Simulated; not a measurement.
# Charge state +1 of Na_Al in AlN (P6_3mc)

Aim: the structure, spin and electronic states of Na_Al in AlN (P6_3mc) with charge +1. The model is a cell of 72 host atoms with 1 Al taken out and 1 Na put in.

Method: plane-wave PAW DFT, r2SCAN; relaxation and single points of a defect supercell at fixed charge in a uniform background.

### Step 1. The structure

The cell holds 72 atoms: 35 Al, 36 N and 1 Na. Cell: a = 9.320 Å, b = 9.320 Å, c = 9.956 Å, α = 90.0°, β = 90.0°, γ = 120.0°. It derives from AlN (space group P6_3mc). Nearest the centre at fractional (0.444, 0.556, 0.500): Na34 at 0.00 Å, N11 at 1.89 Å, N43 at 1.89 Å, N35 at 1.89 Å, N40 at 1.90 Å, Al9 at 3.07 Å, Al13 at 3.07 Å, Al41 at 3.07 Å. The cell carries charge +1.

Structure file:

```xyz
72
Lattice="9.3196 0.0000 0.0000 -4.6598 8.0710 0.0000 0.0000 0.0000 9.9565" Properties=species:S:1:pos:R:3 pbc="T T T"
Al    1.5533    0.8968    2.4852
Al    0.0000    1.7936    4.9743
N     1.5533    0.8968    4.3848
N     0.0000    1.7936    1.8957
Al    1.5533    0.8968    7.4634
Al    0.0000    1.7936    9.9525
N     1.5533    0.8968    9.3631
N     0.0000    1.7936    6.8739
Al    0.0000    3.5871    2.4852
Al   -1.5533    4.4839    4.9743
N     0.0000    3.5871    4.3848
N    -1.5533    4.4839    1.8957
Al    0.0000    3.5871    7.4634
Al   -1.5533    4.4839    9.9525
N     0.0000    3.5871    9.3631
N    -1.5533    4.4839    6.8739
Al   -1.5533    6.2774    2.4852
Al   -3.1065    7.1742    4.9743
N    -1.5533    6.2774    4.3848
N    -3.1065    7.1742    1.8957
Al   -1.5533    6.2774    7.4634
Al   -3.1065    7.1742    9.9525
N    -1.5533    6.2774    9.3631
N    -3.1065    7.1742    6.8739
Al    4.6598    0.8968    2.4852
Al    3.1065    1.7936    4.9743
N     4.6598    0.8968    4.3848
N     3.1065    1.7936    1.8957
Al    4.6598    0.8968    7.4634
Al    3.1065    1.7936    9.9525
N     4.6598    0.8968    9.3631
N     3.1065    1.7936    6.8739
Al    3.1065    3.5871    2.4852
Na    1.5533    4.4839    4.9743
N     3.1065    3.5871    4.3848
N     1.5533    4.4839    1.8957
Al    3.1065    3.5871    7.4634
Al    1.5533    4.4839    9.9525
N     3.1065    3.5871    9.3631
N     1.5533    4.4839    6.8739
Al    1.5533    6.2774    2.4852
Al    0.0000    7.1742    4.9743
N     1.5533    6.2774    4.3848
N     0.0000    7.1742    1.8957
Al    1.5533    6.2774    7.4634
Al    0.0000    7.1742    9.9525
N     1.5533    6.2774    9.3631
N     0.0000    7.1742    6.8739
Al    7.7663    0.8968    2.4852
Al    6.2130    1.7936    4.9743
N     7.7663    0.8968    4.3848
N     6.2130    1.7936    1.8957
Al    7.7663    0.8968    7.4634
Al    6.2130    1.7936    9.9525
N     7.7663    0.8968    9.3631
N     6.2130    1.7936    6.8739
Al    6.2130    3.5871    2.4852
Al    4.6598    4.4839    4.9743
N     6.2130    3.5871    4.3848
N     4.6598    4.4839    1.8957
Al    6.2130    3.5871    7.4634
Al    4.6598    4.4839    9.9525
N     6.2130    3.5871    9.3631
N     4.6598    4.4839    6.8739
Al    4.6598    6.2774    2.4852
Al    3.1065    7.1742    4.9743
N     4.6598    6.2774    4.3848
N     3.1065    7.1742    1.8957
Al    4.6598    6.2774    7.4634
Al    3.1065    7.1742    9.9525
N     4.6598    6.2774    9.3631
N     3.1065    7.1742    6.8739
```

The host's dielectric constants go in as inputs: (4.49, 4.49, 4.72) for the electrons alone, (8.15, 8.15, 9.65) with the ions, computed on the host (DFPT, PBEsol, on the r2SCAN cell), and a cell off the functional's own equilibrium shifts the ionic part.

The cell's shortest repeat is 9.3 Å.

Spin is on, and the cell's moment is fixed at 1 μB.

### Step 2. Geometry, r2SCAN

Random displacements of about 0.05 Å break the site symmetry at the start, so that the relaxation can reach a distorted minimum if there is one. Forces are taken at one point at (¼, ¼, ¼). The cell holds 1 electron fewer than the neutral one, with a uniform background that keeps it neutral on the whole. The electron count is odd, so at least one spin is unpaired; this run locks the moment at 1 μB.

The input, qp1_M1.relax/input.yaml:

```yaml
crystal:
  lattice:
    - [9.31956554, 9.0e-08, 0.0]
    - [-4.65978284, 8.07098046, 0.0]
    - [0.0, 0.0, 9.95647772]
  atoms:
    - { symbol: Al, position: [0.22222222, 0.11111111, 0.24960167] }
    - { symbol: Al, position: [0.11111111, 0.22222222, 0.49960167] }
    - { symbol: "N", position: [0.22222222, 0.11111111, 0.44039833] }
    - { symbol: "N", position: [0.11111111, 0.22222222, 0.19039833] }
    - { symbol: Al, position: [0.22222222, 0.11111111, 0.74960167] }
    - { symbol: Al, position: [0.11111111, 0.22222222, 0.99960167] }
    - { symbol: "N", position: [0.22222222, 0.11111111, 0.94039833] }
    - { symbol: "N", position: [0.11111111, 0.22222222, 0.69039833] }
    - { symbol: Al, position: [0.22222222, 0.44444444, 0.24960167] }
    - { symbol: Al, position: [0.11111111, 0.55555556, 0.49960167] }
    - { symbol: "N", position: [0.22222222, 0.44444444, 0.44039833] }
    - { symbol: "N", position: [0.11111111, 0.55555556, 0.19039833] }
    - { symbol: Al, position: [0.22222222, 0.44444444, 0.74960167] }
    - { symbol: Al, position: [0.11111111, 0.55555556, 0.99960167] }
    - { symbol: "N", position: [0.22222222, 0.44444444, 0.94039833] }
    - { symbol: "N", position: [0.11111111, 0.55555556, 0.69039833] }
    - { symbol: Al, position: [0.22222222, 0.77777778, 0.24960167] }
    - { symbol: Al, position: [0.11111111, 0.88888889, 0.49960167] }
    - { symbol: "N", position: [0.22222222, 0.77777778, 0.44039833] }
    - { symbol: "N", position: [0.11111111, 0.88888889, 0.19039833] }
    - { symbol: Al, position: [0.22222222, 0.77777778, 0.74960167] }
    - { symbol: Al, position: [0.11111111, 0.88888889, 0.99960167] }
    - { symbol: "N", position: [0.22222222, 0.77777778, 0.94039833] }
    - { symbol: "N", position: [0.11111111, 0.88888889, 0.69039833] }
    - { symbol: Al, position: [0.55555556, 0.11111111, 0.24960167] }
    - { symbol: Al, position: [0.44444444, 0.22222222, 0.49960167] }
    - { symbol: "N", position: [0.55555556, 0.11111111, 0.44039833] }
    - { symbol: "N", position: [0.44444444, 0.22222222, 0.19039833] }
    - { symbol: Al, position: [0.55555556, 0.11111111, 0.74960167] }
    - { symbol: Al, position: [0.44444444, 0.22222222, 0.99960167] }
    - { symbol: "N", position: [0.55555556, 0.11111111, 0.94039833] }
    - { symbol: "N", position: [0.44444444, 0.22222222, 0.69039833] }
    - { symbol: Al, position: [0.55555556, 0.44444444, 0.24960167] }
    - { symbol: Na, position: [0.44444444, 0.55555556, 0.49960167] }
    - { symbol: "N", position: [0.55555556, 0.44444444, 0.44039833] }
    - { symbol: "N", position: [0.44444444, 0.55555556, 0.19039833] }
    - { symbol: Al, position: [0.55555556, 0.44444444, 0.74960167] }
    - { symbol: Al, position: [0.44444444, 0.55555556, 0.99960167] }
    - { symbol: "N", position: [0.55555556, 0.44444444, 0.94039833] }
    - { symbol: "N", position: [0.44444444, 0.55555556, 0.69039833] }
    - { symbol: Al, position: [0.55555556, 0.77777778, 0.24960167] }
    - { symbol: Al, position: [0.44444444, 0.88888889, 0.49960167] }
    - { symbol: "N", position: [0.55555556, 0.77777778, 0.44039833] }
    - { symbol: "N", position: [0.44444444, 0.88888889, 0.19039833] }
    - { symbol: Al, position: [0.55555556, 0.77777778, 0.74960167] }
    - { symbol: Al, position: [0.44444444, 0.88888889, 0.99960167] }
    - { symbol: "N", position: [0.55555556, 0.77777778, 0.94039833] }
    - { symbol: "N", position: [0.44444444, 0.88888889, 0.69039833] }
    - { symbol: Al, position: [0.88888889, 0.11111111, 0.24960167] }
    - { symbol: Al, position: [0.77777778, 0.22222222, 0.49960167] }
    - { symbol: "N", position: [0.88888889, 0.11111111, 0.44039833] }
    - { symbol: "N", position: [0.77777778, 0.22222222, 0.19039833] }
    - { symbol: Al, position: [0.88888889, 0.11111111, 0.74960167] }
    - { symbol: Al, position: [0.77777778, 0.22222222, 0.99960167] }
    - { symbol: "N", position: [0.88888889, 0.11111111, 0.94039833] }
    - { symbol: "N", position: [0.77777778, 0.22222222, 0.69039833] }
    - { symbol: Al, position: [0.88888889, 0.44444444, 0.24960167] }
    - { symbol: Al, position: [0.77777778, 0.55555556, 0.49960167] }
    - { symbol: "N", position: [0.88888889, 0.44444444, 0.44039833] }
    - { symbol: "N", position: [0.77777778, 0.55555556, 0.19039833] }
    - { symbol: Al, position: [0.88888889, 0.44444444, 0.74960167] }
    - { symbol: Al, position: [0.77777778, 0.55555556, 0.99960167] }
    - { symbol: "N", position: [0.88888889, 0.44444444, 0.94039833] }
    - { symbol: "N", position: [0.77777778, 0.55555556, 0.69039833] }
    - { symbol: Al, position: [0.88888889, 0.77777778, 0.24960167] }
    - { symbol: Al, position: [0.77777778, 0.88888889, 0.49960167] }
    - { symbol: "N", position: [0.88888889, 0.77777778, 0.44039833] }
    - { symbol: "N", position: [0.77777778, 0.88888889, 0.19039833] }
    - { symbol: Al, position: [0.88888889, 0.77777778, 0.74960167] }
    - { symbol: Al, position: [0.77777778, 0.88888889, 0.99960167] }
    - { symbol: "N", position: [0.88888889, 0.77777778, 0.94039833] }
    - { symbol: "N", position: [0.77777778, 0.88888889, 0.69039833] }
  host:
    repeats: [3, 3, 2]
    atoms:
      - { symbol: Al, position: [0.66666667, 0.33333333, 0.49920333] }
      - { symbol: Al, position: [0.33333333, 0.66666667, 0.99920333] }
      - { symbol: "N", position: [0.66666667, 0.33333333, 0.88079667] }
      - { symbol: "N", position: [0.33333333, 0.66666667, 0.38079667] }
total_charge: 1
basis:
  ecutwfc: 500
  xc_grid: 2
hamiltonian:
  xc: r2scan
  pseudopotentials: { kind: paw, paw: { folder: soft_1 } }
kpoints:
  mp_grid: { grid: [1, 1, 1], shift: [0.25, 0.25, 0.25] }
magnetization:
  spin_polarized: true
  initial_magnetization: 1
  spin_locking: { lock_magnetization: hard }
scf:
  occupations: { method: fixed }
  max_iter: 60
output:
  forces: true
  charged_corrections:
    epsilon: [4.49, 4.49, 4.72]
    static_epsilon: [8.15, 8.15, 9.65]
    defect_position: [0.444444, 0.555556, 0.499602]
relax:
  f_tol: 0.02
  max_steps: 80
  random_displacement: { amplitude: 0.05, seed: 2942 }
checkpoint:
  write: "../qp1_M1.relax.run"
  compress: false
  write_wavefunctions: true
  write_every: 100000
```

The run is started by

```sh
dft run input.yaml --threads 4 --pin off --max-ram 15073MiB --backend cpu --events-out ev --progress --plain --runs-dir out
```

Numbers of over 12 decimals in the logs are rounded to 6 here.

Output:

```text
[... repeated set-up lines and file paths are left out, and long positions are rounded to six places ...]
Warning: This run holds its total moment fixed (magnetization.spin_locking.lock_magnetization: hard) and mixes its density by anderson or broyden (scf.mixing.algorithm, typed or taken by auto). [...]
Engine: dft, aarch64-unknown-linux-gnu
Pseudopotentials: kind: paw
Pseudopotential: Al, paw, valence charge 3, recommended cutoff 500 eV (meta_gga), soft_1/Al.paw
Pseudopotential: N, paw, valence charge 5, recommended cutoff 500 eV (meta_gga), soft_1/N.paw
Pseudopotential: Na, paw, valence charge 9, recommended cutoff 500 eV (meta_gga), soft_1/Na.paw
Functional definition: r2SCAN
  parameter k0 = 0.174
  parameter k1 = 0.065
  parameter a1 = 4.9479
  exchange = r2scan_x(k0 = k0, k1 = k1, a1 = a1)
  correlation = r2scan_c
Crystal: 72 atoms, lattice volume = 748.907 Å³
Basis set: ecut = 500 eV, 18913 PW (Γ), exchange–correlation on 144×144×150 points (8 copies of the dense FFT grid, shifted against one another)
Bands: 219, of which v1, the nominal top of the filled ones, is band 147 counted from 1 (146 counted from 0)
Symmetry: 1 space group operations
k-points: 1
Non-local potential: Al, projectors of the file, l = 0: 2, l = 1: 2, l = 2: 1
Non-local potential: N, projectors of the file, l = 0: 2, l = 1: 2, l = 2: 1
Non-local potential: Na, projectors of the file, l = 0: 3, l = 1: 2, l = 2: 1
PAW form: soft (Blöchl's): semilocal exchange-correlation on the pseudo side does not see the compensation charge
PAW frozen core: Al, regenerated for the run's functional (the file was generated under x = pbe(κ = 0.804, μ = 0.219515), c = pbe(β = 0.066725))
PAW frozen core: N, regenerated for the run's functional (the file was generated under x = pbe(κ = 0.804, μ = 0.219515), c = pbe(β = 0.066725))
PAW frozen core: Na, regenerated for the run's functional (the file was generated under x = pbe(κ = 0.804, μ = 0.219515), c = pbe(β = 0.066725))
PAW one-centre angular grid: Al, 302 points (default); XC on 160 Gauss nodes
PAW one-centre angular grid: N, 302 points (default); XC on 160 Gauss nodes
PAW one-centre angular grid: Na, 302 points (default); XC on 317 of its mesh's 2451 points in the sphere
Initial density: superposition of atomic densities (chi_scale 0.1, normalization cell, long waves kept (reshape's long-wave potential 0.23 eV rms))
Starting moments: Σ|m| = 1 μB on 72 of 72 sites
Initial wavefunctions: pseudopotential atomic-orbital guess
Functional: x = r2scan, c = r2scan; τ floored in thin density (d = 2e-4 eV/Å³)
SCF iter   1: F=—  HF=-34409.620485 eV  |F-HF|=—  |Δ(HF+E_count)|=         —  Δρ=6.90e-2 (↑6.90e-2 ↓6.81e-2)  dr2=1.85e2  dr2_τ=4.76e0  dr2_m=3.28e-2  M=1.000 μB ∫|m|=1.003 μB  β_m=1.20  ethr=3.10e-3  ⟨swp⟩=6.0  Hψ=1482  notcnv=0  defer=140
preconditioner: auto → Resta (q_TF=auto, 2.333 Å⁻¹)  ε∞=3.3  [insulator: Δε(μ)=0.014 eV  Ē_g=15.102 eV  n_scr=156 (ndim 8)  ℏωp=22.9 eV  f_vac=0.000  ε∞_Penn≈3.3]
spin=Collinear: Resta preconditioning applied to the charge; magnetization (m = ρ↑ − ρ↓) channel mixes plain (no charge-response kernel on spin).
SCF iter   2: F=—  HF=-34374.088746 eV  |F-HF|=—  |Δ(HF+E_count)|=    3.55e1  Δρ=3.81e-2 (↑3.65e-2 ↓3.81e-2)  dr2=4.99e1  dr2_τ=5.52e-1  dr2_m=1.65e-1  M=1.000 μB ∫|m|=1.218 μB  β_m=1.20  ethr=3.10e-3  ⟨swp⟩=3.0  Hψ=757  notcnv=0  defer=141  κ⁻¹=1.0e0(r=1)
SCF iter   3: F=—  HF=-34369.465365 eV  |F-HF|=—  |Δ(HF+E_count)|=    4.62e0  Δρ=2.24e-2 (↑2.09e-2 ↓2.24e-2)  dr2=1.41e1  dr2_τ=2.98e-1  dr2_m=9.49e-2  M=1.000 μB ∫|m|=2.393 μB  β_m=1.20  ethr=3.10e-3  ⟨swp⟩=2.0  Hψ=675  notcnv=0  defer=139  κ⁻¹=3.6e-1(r=2)
SCF iter   4: F=—  HF=-34369.331937 eV  |F-HF|=—  |Δ(HF+E_count)|=   1.33e-1  Δρ=1.48e-2 (↑1.48e-2 ↓1.48e-2)  dr2=4.35e0  dr2_τ=5.50e-2  dr2_m=1.27e-2  M=1.000 μB ∫|m|=2.725 μB  β_m=1.20  ethr=3.10e-3  ⟨swp⟩=3.0  Hψ=675  notcnv=0  defer=140  κ⁻¹=3.0e-2(r=3)
SCF iter   5: F=—  HF=-34369.896603 eV  |F-HF|=—  |Δ(HF+E_count)|=   5.65e-1  Δρ=1.38e-2 (↑1.38e-2 ↓1.08e-2)  dr2=4.51e0  dr2_τ=5.13e-2  dr2_m=1.04e-1  M=1.000 μB ∫|m|=2.206 μB  β_m=1.20  ethr=1.49e-3  ⟨swp⟩=2.0  Hψ=417  notcnv=0  defer=140  κ⁻¹=7.8e-3(r=4)
SCF iter   6: F=—  HF=-34369.834453 eV  |F-HF|=—  |Δ(HF+E_count)|=   6.21e-2  Δρ=8.85e-3 (↑7.38e-3 ↓8.85e-3)  dr2=1.13e0  dr2_τ=2.24e-2  dr2_m=7.33e-2  M=1.000 μB ∫|m|=2.716 μB  β_m=1.20  ethr=1.49e-3  ⟨swp⟩=2.0  Hψ=382  notcnv=0  defer=139  κ⁻¹=5.3e-3(r=5)
SCF iter   7: F=—  HF=-34369.984093 eV  |F-HF|=—  |Δ(HF+E_count)|=   1.50e-1  Δρ=5.69e-3 (↑4.76e-3 ↓5.69e-3)  dr2=6.81e-1  dr2_τ=8.06e-3  dr2_m=3.91e-2  M=1.000 μB ∫|m|=2.927 μB  β_m=1.20  ethr=3.85e-4  ⟨swp⟩=2.5  Hψ=622  notcnv=0  defer=140  κ⁻¹=1.7e-3(r=6)
SCF iter   8: F=—  HF=-34370.008824 eV  |F-HF|=—  |Δ(HF+E_count)|=   2.47e-2  Δρ=3.09e-3 (↑3.09e-3 ↓2.81e-3)  dr2=2.68e-1  dr2_τ=2.41e-3  dr2_m=1.77e-3  M=1.000 μB ∫|m|=3.063 μB  β_m=1.20  ethr=2.33e-4  ⟨swp⟩=2.5  Hψ=585  notcnv=0  defer=141  κ⁻¹=9.8e-4(r=7)
SCF iter   9: F=—  HF=-34370.040496 eV  |F-HF|=—  |Δ(HF+E_count)|=   3.17e-2  Δρ=3.07e-3 (↑1.32e-3 ↓3.07e-3)  dr2=1.22e-1  dr2_τ=2.39e-3  dr2_m=1.65e-2  M=1.000 μB ∫|m|=3.115 μB  β_m=1.20  ethr=9.14e-5  ⟨swp⟩=2.5  Hψ=561  notcnv=0  defer=141  κ⁻¹=1.6e-4(r=8)
[...]
relax step   8: F+E_penalty+E_count = -34374.35735448 eV  Δ(F+E_penalty+E_count) = -1.386e-4 eV  max|allowed force component| = 8.744e-3 eV/Å  Δτ_max = 0.0025 Å  (7 SCF iters, accepted)
NSCF: frozen V_eff on 1 k-points
the band table was solved once a step of the walk had ended and its energy, with any forces and stress, was formed, with the checks that follow a solve (2334 applications of the Hamiltonian). They found nothing against the state; [...]
iter 1 solved again at ethr=3.32e-11 eV; its pass at ethr=3.10e-3 eV (dr2=9.73e-8 eV) is discarded
SCF iter   1: F=—  HF=-34374.357354 eV  |F-HF|=—  |Δ(HF+E_count)|=         —  Δρ=2.36e-6 (↑2.35e-6 ↓2.36e-6)  dr2=9.72e-8  dr2_τ=1.85e-9  dr2_m=3.07e-9  M=1.000 μB ∫|m|=3.155 μB  β_m=1.20  ethr=3.32e-11  ⟨swp⟩=1.0  Hψ=1216  notcnv=0
SCF iter   2: F=-34374.357354 eV  HF=-34374.357354 eV  |F-HF|=6.61e-9  |Δ(HF+E_count)|=   1.97e-8  Δρ=1.74e-6 (↑1.67e-6 ↓1.74e-6)  dr2=6.16e-8  dr2_τ=7.38e-10  dr2_m=8.83e-10  M=1.000 μB ∫|m|=3.155 μB  ethr=3.32e-11  ⟨swp⟩=3.0  Hψ=1029  notcnv=0
SCF 9 converged in 2 iterations: F = -34374.357354 eV  dr2 = 6.16e-8
NSCF: frozen V_eff on 1 k-points
the band table was solved once a step of the walk had ended and its energy, with any forces and stress, was formed, with the checks that follow a solve (1573 applications of the Hamiltonian). They found nothing against the state; [...]
SCF converged after 2 iterations
Stability not checked: this state was not tested for a lower state beside it, because the mixer in use, unlike msr1, does not test its closes by its own steps (another_mixer; see scf.mixing.algorithm and scf.lower_state_search)
Magnetization: 1.0000 μB (147.0000 up, 146.0000 down)
Absolute magnetization: 3.1641 μB (∫|ρ↑−ρ↓|, with the PAW one-centre terms)
Spin contamination: 0.9833 ħ² per cell (⟨S²⟩ above its minimum at these occupations)
Per-site moments (μB) at R_I (Å): [(-0.000122779, 0.776444), (-0.000724833, 0.768967), (0.00456276, 0.771452), [... 69 left out ...]
Free energy (F): -34374.357354 eV
Harris-Foulkes:  -34374.357354 eV  (|F-HF|=6.61e-9)
Internal energy: -34374.357354 eV  (E = F + TS)
E sigma→0 (E₀):  -34374.357354 eV
Fermi energy:    6.977073 (↑ 6.737696, ↓ 6.977073) eV
--- Per-component energies (eV) ---
  E_band       = 196.940893
  E_kinetic    = 5756.753040
  E_local      = -9031.287990  (includes V_loc(G=0)·N_el)
  E_nonlocal   = 1846.132657
  E_hartree    = 3320.611362
  E_xc         = -3456.397535
  E_vxc        = -4249.873699  (∫ρ·V_xc dr)
  E_paw        = -21602.518332  (= ΣΔE_a)
  E_vpaw       = -994.645764  (= ΣTr[D̂ρ^β])
  E_aug_tail   = 0.000319  (compensation charges beyond the density's cutoff)
  E_vtau       = 228.639490  (kinetic-family band-sum trace: ∫τ·v_τ [+ j·A + Jᵃ·Aᵃ] dr)
  E_ewald      = -11204.456493
  E_core_change = -3.194384  (= ΣΔE_core)
  E_smearing   = -0.000000  (= −TS)
  E_closure    = -0.000000  (closes the sum)
  E_deformation_potential = 17.214744  (in the stress; not in F)
  Σ components = -34374.357354   (vs F -34374.357354, Δ=0.00e0)
--- Forces (eV/Å), atoms counted from 1 ---
  atom   1  Al    -0.00016104    -0.00092247    -0.00022191
  atom   2  Al     0.00205050    -0.00214223     0.00123473
  [... 6 atoms left out ...]
  atom   9  Al    -0.00180597    -0.00176200    -0.00407589
  [... 1 atom left out ...]
  atom  11  N      0.00330829     0.00177441     0.00005962
  [... 1 atom left out ...]
  atom  13  Al     0.00477912     0.00223863    -0.00009861
  [... 20 atoms left out ...]
  atom  34  Na    -0.00040564     0.00123512    -0.00326562
  atom  35  N     -0.00597120     0.00341864     0.00221393
  [... 1 atom left out ...]
  atom  37  Al    -0.00573492     0.00333855    -0.00082228
  [... 2 atoms left out ...]
  atom  40  N      0.00069847    -0.00112338    -0.00829415
  atom  41  Al    -0.00002939     0.00055595    -0.00924143
  [... 1 atom left out ...]
  atom  43  N      0.00018863    -0.00231778    -0.00172856
  [... 1 atom left out ...]
  atom  45  Al     0.00041874    -0.00529456     0.00258822
  [... 27 atoms left out ...]
  max |Σ_I F_I| component: 3.10e-2 eV/Å
--- Charged-cell corrections in eV (Makov–Payne, q = +1.000 e, ε = [8.150, 8.150, 9.650]) ---
  F (periodic)     = -34374.357354  (uncorrected; the corrections below are reported, never added to it)
  E_corr1          = +0.262777  (monopole, q²α_M/2ε̄L, of the cell on which ε is isotropic)
  F Makov-Payne    = -34374.094577  (F + E_corr1; no measured alignment; for a localised charge, not one spread in a band: unchecked)
  no potential alignment in this run, which stands beside a crystal: run the host's input off dft write-host-input, and read the two finished runs by dft place-levels (neither reads a slab, a wire or a sheet, whose cell leaves a vacuum)
--- Band table (eV) ---
  k-point 0 ↑: bands = ["-45.1794", "-15.7140", "-15.6809", "-15.6444", [... 211 left out ...] "17.8289", "17.9585", "18.0482", "18.1373"]
  k-point 0 ↓: bands = ["-45.1579", "-15.6744", "-15.6602", "-15.6116", [... 211 left out ...] "17.8695", "17.9728", "18.0274", "18.1003"]
--- Relaxed structure (8 steps of the walk, 7 accepted, 0 SCFs on fresh bases) ---
  F+E_penalty+E_count = -34374.35735448 eV   max|allowed force component| = 8.744e-3 eV/Å
  atoms:
    - { symbol: Al, position: [0.222723, 0.110981, 0.248821] }
    - { symbol: Al, position: [0.107385, 0.214903, 0.501116] }
    [... 6 atoms left out ...]
    - { symbol: Al, position: [0.217999, 0.442192, 0.242162] }
    [... 1 atom left out ...]
    - { symbol: N, position: [0.184193, 0.426046, 0.430155] }
    [... 1 atom left out ...]
    - { symbol: Al, position: [0.214085, 0.439960, 0.754865] }
    [... 20 atoms left out ...]
    - { symbol: Na, position: [0.440727, 0.559159, 0.496965] }
    - { symbol: N, position: [0.568891, 0.431195, 0.434401] }
    [... 1 atom left out ...]
    - { symbol: Al, position: [0.559857, 0.440194, 0.753016] }
    [... 2 atoms left out ...]
    - { symbol: N, position: [0.444645, 0.555485, 0.721925] }
    - { symbol: Al, position: [0.557848, 0.781998, 0.242220] }
    [... 1 atom left out ...]
    - { symbol: N, position: [0.574026, 0.815769, 0.430267] }
    [... 1 atom left out ...]
    - { symbol: Al, position: [0.560147, 0.785996, 0.754946] }
    [... 27 atoms left out ...]
```

Elapsed: 5.1 min, on 4 threads of Arm Neoverse V1, shared host; peak memory 2.7 GiB.

(Continued in part 2 of 2.)

[Logs are printed without paths, hosts, clocks, repeated set-up lines and the standing remarks that a program may print on its own settings, such as how far it seeks lower states.]

[Hosts, paths, dates, database ids (printed as entryN), source tags and the programs' standing remarks are cut or masked in the printed files.]

[A defect's name tells the site on which it was built; relaxed atoms can leave that site.]

[For some hosts the program warned that the k-mesh of the response run may be too coarse for force constants and the static dielectric constant; such warnings are not shown here.]
